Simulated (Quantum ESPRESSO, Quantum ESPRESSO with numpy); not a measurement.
# Band extrema and thermoelectric coefficients of GaAs, part 2 of 2

Wanted: the gap, valleys, effective masses and constant-relaxation-time transport of GaAs.

Quantum ESPRESSO 7.5; DFT PBEsol, scalar-relativistic, plane waves, GBRV ultrasoft pseudopotentials.

So far. Step 6 (Bands along a path): The path shows a direct gap of 0.44 eV (valence top at Γ, conduction bottom at Γ). Step 9 (Effective masses): The refined gap is 0.442 eV, within a few meV of the value on the ground-state mesh. The valence top is threefold here, which spin–orbit coupling would split.

## 10. Transport from the interpolated bands

Boltzmann transport with one relaxation time: doping only moves the chemical potential, and τ drops out of the Seebeck and Hall coefficients.

This step: DFT PBEsol, scalar-relativistic, plane waves, GBRV ultrasoft pseudopotentials (Quantum ESPRESSO with numpy post-processing).

This step gave:

* hole density-of-states mass at 300 K: 1.1 m_e, all valleys
* electron density-of-states mass at 300 K: 0.0452 m_e, all valleys; rough where light
* gap used: 0.4419 eV

Rigid bands, constant relaxation time; rows that the mesh does not resolve are left out; x, y and z agree. Transport, by row:

| T (K) | doping (cm^-3, + holes) | mu - E_VBM (eV) | S x (uV/K) | sigma/tau x (1/(Ω m s)) | kappa_e/tau x (W/(m K s)) | S² sigma/tau x (W/(m K² s)) | R_H, B along z (cm³/C) | Lorenz number (1e-8 V²/K²) | conductivity mass (m_e) | minority/majority carriers | mean S with tau ~ 1/DOS (uV/K) |
| --- | --- | --- | --- | --- | --- | --- | --- | --- | --- | --- | --- |
| 300 | -1.00e21 | 1.347 | -29.6 | 1.35e20 | 9.99e14 | 1.19e11 | -0.0051 | 2.46 | 0.208 | 6.80e-25 | 17.7 |
| 300 | -3.00e20 | 1.128 | -42 | 5.19e19 | 3.67e14 | 9.18e10 | -0.0179 | 2.35 | 0.163 | 1.10e-20 | -18.8 |
| 300 | -1.00e20 | 1.007 | -69.4 | 2.10e19 | 1.53e14 | 1.01e11 | -0.0586 | 2.44 | 0.134 | 3.50e-18 | 22.3 |
| 300 | 1.00e17 | 0.1466 | 735.9 | 7.28e15 | 4.60e10 | 3.94e9 | 82.4 | 2.1 | 0.387 | 2.60e-5 | 629.3 |
| 300 | 1.00e18 | 0.0868 | 538.2 | 7.29e16 | 4.43e11 | 2.11e10 | 8.24 | 2.02 | 0.386 | 2.60e-7 | 466.3 |
| 300 | 3.00e18 | 0.0578 | 444 | 2.20e17 | 1.33e12 | 4.33e10 | 2.74 | 2.02 | 0.385 | 2.80e-8 | 373.1 |
| 300 | 1.00e19 | 0.0247 | 342.2 | 7.39e17 | 4.44e12 | 8.65e10 | 0.808 | 2 | 0.381 | 2.40e-9 | 273.6 |
| 300 | 3.00e19 | -0.0089 | 252.4 | 2.27e18 | 1.33e13 | 1.45e11 | 0.257 | 1.96 | 0.372 | 2.10e-10 | 191.3 |
| 300 | 1.00e20 | -0.056 | 158.9 | 7.95e18 | 4.47e13 | 2.01e11 | 0.0694 | 1.87 | 0.354 | 1.00e-11 | 122.7 |
| 300 | 3.00e20 | -0.1259 | 79.5 | 2.44e19 | 1.53e14 | 1.54e11 | 0.0204 | 2.09 | 0.347 | 2.30e-13 | 58.8 |
| 300 | 1.00e21 | -0.282 | 36.9 | 7.20e19 | 5.19e14 | 9.80e10 | 0.00563 | 2.4 | 0.392 | 1.70e-16 | 19 |
| 600 | -1.00e21 | 1.329 | -57.2 | 1.32e20 | 1.98e15 | 4.30e11 | -0.00518 | 2.5 | 0.214 | 6.30e-13 | 13.1 |
| 600 | -3.00e20 | 1.115 | -82.6 | 5.05e19 | 7.12e14 | 3.45e11 | -0.0181 | 2.35 | 0.167 | 1.30e-10 | -8.5 |
| 600 | -1.00e20 | 0.9825 | -117.3 | 2.03e19 | 3.22e14 | 2.79e11 | -0.0601 | 2.65 | 0.139 | 5.20e-9 | 67.7 |
| 600 | -3.00e19 | 0.8633 | -110.3 | 8.18e18 | 1.77e14 | 9.96e10 | -0.22 | 3.61 | 0.103 | 1.70e-7 | 38.5 |
| 600 | 1.00e17 | 0.3249 | -112 | 5.32e16 | 9.03e12 | 6.67e8 | -45.6 | 28.3 | - | 0.42 | -345.9 |
| 600 | 1.00e18 | 0.2335 | 521.8 | 8.57e16 | 6.24e12 | 2.33e10 | 2.39 | 12.1 | 0.333 | 0.013 | -379.4 |
| 600 | 3.00e18 | 0.177 | 512.6 | 2.36e17 | 4.36e12 | 6.20e10 | 2.07 | 3.08 | 0.359 | 0.0014 | -24.9 |
| 600 | 1.00e19 | 0.1136 | 420 | 7.79e17 | 8.58e12 | 1.37e11 | 0.67 | 1.84 | 0.362 | 1.30e-4 | 297.4 |
| 600 | 3.00e19 | 0.0534 | 327 | 2.34e18 | 2.44e13 | 2.51e11 | 0.222 | 1.73 | 0.361 | 1.30e-5 | 272.5 |
| 600 | 1.00e20 | -0.0205 | 225.9 | 7.86e18 | 8.32e13 | 4.01e11 | 0.0646 | 1.76 | 0.359 | 9.60e-7 | 184.9 |
| 600 | 3.00e20 | -0.1096 | 139.2 | 2.34e19 | 2.70e14 | 4.53e11 | 0.0203 | 1.92 | 0.362 | 5.70e-8 | 104.7 |
| 600 | 1.00e21 | -0.2735 | 71.5 | 7.13e19 | 9.65e14 | 3.64e11 | 0.00559 | 2.25 | 0.395 | 7.20e-10 | 40.7 |
| 900 | -3.00e20 | 1.089 | -121.3 | 4.82e19 | 1.06e15 | 7.10e11 | -0.0186 | 2.44 | 0.175 | 4.80e-7 | 22.8 |
| 900 | -1.00e20 | 0.9422 | -158.6 | 1.93e19 | 4.98e14 | 4.84e11 | -0.0622 | 2.87 | 0.146 | 9.50e-6 | 51.3 |
| 900 | -3.00e19 | 0.801 | -165.2 | 7.56e18 | 2.61e14 | 2.06e11 | -0.231 | 3.83 | 0.112 | 2.00e-4 | -2.3 |
| 900 | -1.00e19 | 0.6663 | -162.1 | 3.36e18 | 1.17e14 | 8.82e10 | -0.696 | 3.86 | 0.0843 | 0.0033 | -66.4 |
| 900 | -1.00e18 | 0.4559 | -195.7 | 6.88e17 | 4.90e13 | 2.63e10 | -3.97 | 7.92 | - | 0.34 | -177.6 |
| 900 | -1.00e17 | 0.4145 | -153.9 | 4.88e17 | 5.93e13 | 1.16e10 | -5.14 | 13.5 | - | 0.9 | -210.2 |
| 900 | 1.00e17 | 0.4054 | -136 | 4.57e17 | 6.23e13 | 8.45e9 | -5.31 | 15.2 | - | 0.9 | -218.3 |
| 900 | 1.00e18 | 0.368 | -18.5 | 3.71e17 | 7.43e13 | 1.28e8 | -5.1 | 22.3 | - | 0.36 | -251.6 |
| 900 | 3.00e18 | 0.3102 | 246.1 | 3.77e17 | 7.48e13 | 2.29e10 | -1.87 | 22 | - | 0.085 | -292 |
| 900 | 1.00e19 | 0.2221 | 418 | 8.13e17 | 4.51e13 | 1.42e11 | 0.363 | 6.16 | 0.35 | 0.0092 | -242.6 |
| 900 | 3.00e19 | 0.1348 | 367.9 | 2.31e18 | 4.73e13 | 3.12e11 | 0.198 | 2.28 | 0.367 | 0.001 | 72.7 |
| 900 | 1.00e20 | 0.032 | 271.3 | 7.62e18 | 1.25e14 | 5.61e11 | 0.0613 | 1.82 | 0.37 | 8.10e-5 | 198.5 |
| 900 | 3.00e20 | -0.0798 | 183.1 | 2.25e19 | 3.83e14 | 7.54e11 | 0.0198 | 1.89 | 0.376 | 6.40e-6 | 138.4 |
| 900 | 1.00e21 | -0.2588 | 103.5 | 7.00e19 | 1.34e15 | 7.51e11 | 0.00548 | 2.13 | 0.402 | 1.90e-7 | 64.3 |

Mean of the diagonal. The Seebeck coefficient by p-type doping:

| p-type doping (cm^-3) | 300 K (μV/K) | 600 K (μV/K) | 900 K (μV/K) |
| --- | --- | --- | --- |
| 1.0e17 | 736 | -112 | -136 |
| 1.0e18 | 538 | 522 | -18.5 |
| 3.0e18 | 444 | 513 | 246 |
| 1.0e19 | 342 | 420 | 418 |
| 3.0e19 | 252 | 327 | 368 |
| 1.0e20 | 159 | 226 | 271 |
| 3.0e20 | 79.5 | 139 | 183 |
| 1.0e21 | 36.9 | 71.5 | 104 |

The density of states by energy, zero at the valence-band maximum; read off at these points:

| energy (eV) | density of states (states/eV/cell) |
| --- | --- |
| -1.50 | 1.35 |
| -1.40 | 1.38 |
| -1.30 | 1.24 |
| -1.20 | 1.26 |
| -1.10 | 1.10 |
| -1.00 | 0.814 |
| -0.94 | 0.83 |
| -0.90 | 0.716 |
| -0.80 | 0.606 |
| -0.70 | 0.540 |
| -0.60 | 0.459 |
| -0.50 | 0.366 |
| -0.40 | 0.339 |
| -0.30 | 0.277 |
| -0.20 | 0.196 |
| -0.10 | 0.139 |
| 0.00 | 0.014 |
| 0.10 | 0 |
| 0.20 | 0 |
| 0.30 | 0 |
| 0.40 | 0 |
| 0.50 | 0 |
| 0.60 | 0.00400 |
| 0.70 | 0.00100 |
| 0.80 | 0.004 |
| 0.90 | 0.003 |
| 1.00 | 0.058 |
| 1.10 | 0.064 |
| 1.20 | 0.124 |
| 1.30 | 0.144 |
| 1.40 | 0.282 |
| 1.50 | 0.472 |
| 1.60 | 0.616 |
| 1.70 | 0.717 |
| 1.80 | 0.837 |
| 1.90 | 0.924 |
| 1.92 | 1.06 |

The hot, lightly doped rows show conduction by both carriers. Its onset is set by the gap, which a semilocal level does not get right.

Settings: bands on 18×18×18 points, 1247 star functions (5 a point), sums on 108×108×108; no shift of the gap.

The thermal density-of-states mass of electrons, 0.045 mₑ, differs from 0.026 mₑ from the curvature and the valley count: the sum on the mesh is rough for so light a band.

## 11. Results

```yaml
gap: 0.442 eV, direct
valence_band_maximum: Γ
conduction_band_minimum: Γ
electron_masses_m: 0.0262, 0.0262, 0.0262
hole_masses_along_100_from_the_top_branch_down_m: 0.34, 0.34, 0.026
hole_masses_along_111_from_the_top_branch_down_m: 0.8, 0.8, 0.024
seebeck_coefficient_at_300_k_p_type_1e19_cm_minus3_x_y_z: 342, 342, 342 µV/K
```

**Reading.** GaAs has a direct gap of 0.44 eV at this level, from Γ to Γ, with conductivity masses of 0.026 mₑ (from the curvature) for electrons and 0.39 mₑ (thermal average) for holes. The conduction valley is nearly isotropic. It turns non-parabolic quickly (2.2 per eV), so the mass rises with filling. The valence top is 3-fold degenerate, so holes have several branches whose masses depend on direction. Spin–orbit coupling, left out here, would split a branch off, which lowers the hole density of states and the p-type Seebeck coefficient. At 1e20 cm⁻³ and 300 K the power factor over τ is larger for holes, by a factor of 2.0; equal relaxation times are assumed, which favours heavy bands. At low doping and high temperature, carriers excited across this gap cut the Seebeck coefficient and raise the Lorenz number. In a two-band k·p picture mₑ/m* = 1 + E_P/E_g, which gives a Kane energy of 16 eV: the mass scales with the gap, so a level that opens the gap makes the electrons heavier. Between 1e17 and 1e18 cm⁻³ the Seebeck coefficient of holes falls by 198 µV/K, the (k/e) ln 10 = 198 µV/K a decade of a non-degenerate gas. Semilocal functionals usually give gaps that are too small, and light masses that are too light along with them. Spin–orbit coupling is left out, which can shift and split bands of the heavier elements.

Computed beside measured:

| quantity | measured | PBEsol GBRV ultrasoft, Quantum ESPRESSO |
| --- | --- | --- |
| lattice constant a (Å) | 5.653 | 5.656 (+0.1 %) |
| band gap (direct gap) (eV) | 1.418 | 0.44 (-0.98 eV) |

Measured values from pmc:9457441 (2022) and arxiv:0805.2212 (2008).

How well it matches: The lattice constant a is off by +0.1 %: good agreement. The band gap is off by -0.98 eV: a clear miss. Local and semilocal functionals usually give gaps below the measured ones. An optical gap can lie under the band gap by the exciton's binding. Zero-point and thermal motion shift the measured gap. The grades are ours: good and fair within 0.7 and 1.5 % for the lattice constant a. For lattice constants the calculation has a static lattice, without zero-point motion or thermal expansion.

Wall times in the study that this comes from, which may hold more runs than are used here (Quantum ESPRESSO's pw.x, PBEsol, GaAs, 2 atoms, cutoff 45 Ry), all on 4 MPI ranks of Arm Neoverse V1, shared host:

| run | k-mesh | dense mesh | runs | wall time |
| --- | --- | --- | --- | --- |
| SCF | 6×6×6 | – | 1 | 4.4 s |
| cell relaxation | 10×10×10 | – | 1 | 41 s |
| SCF | 10×10×10 | – | 1 | 13 s |
| states at fixed density | 18×18×18 | 18×18×18 | 1 | 27 s |
| bands at fixed density | – | – | 4 | 4.3 to 35 s each |

Each time is that of one step. Some steps read the files of earlier runs, which need not all be listed here.

[Launcher and loader lines and one remark on files are left out of these logs.]

[Logs are printed without paths, hosts, clocks, repeated set-up lines and the standing remarks that a program may print on its own settings, such as how far it seeks lower states.]

[Hosts, paths, dates, database ids (printed as entryN), source tags and the programs' standing remarks are cut or masked in the printed files.]
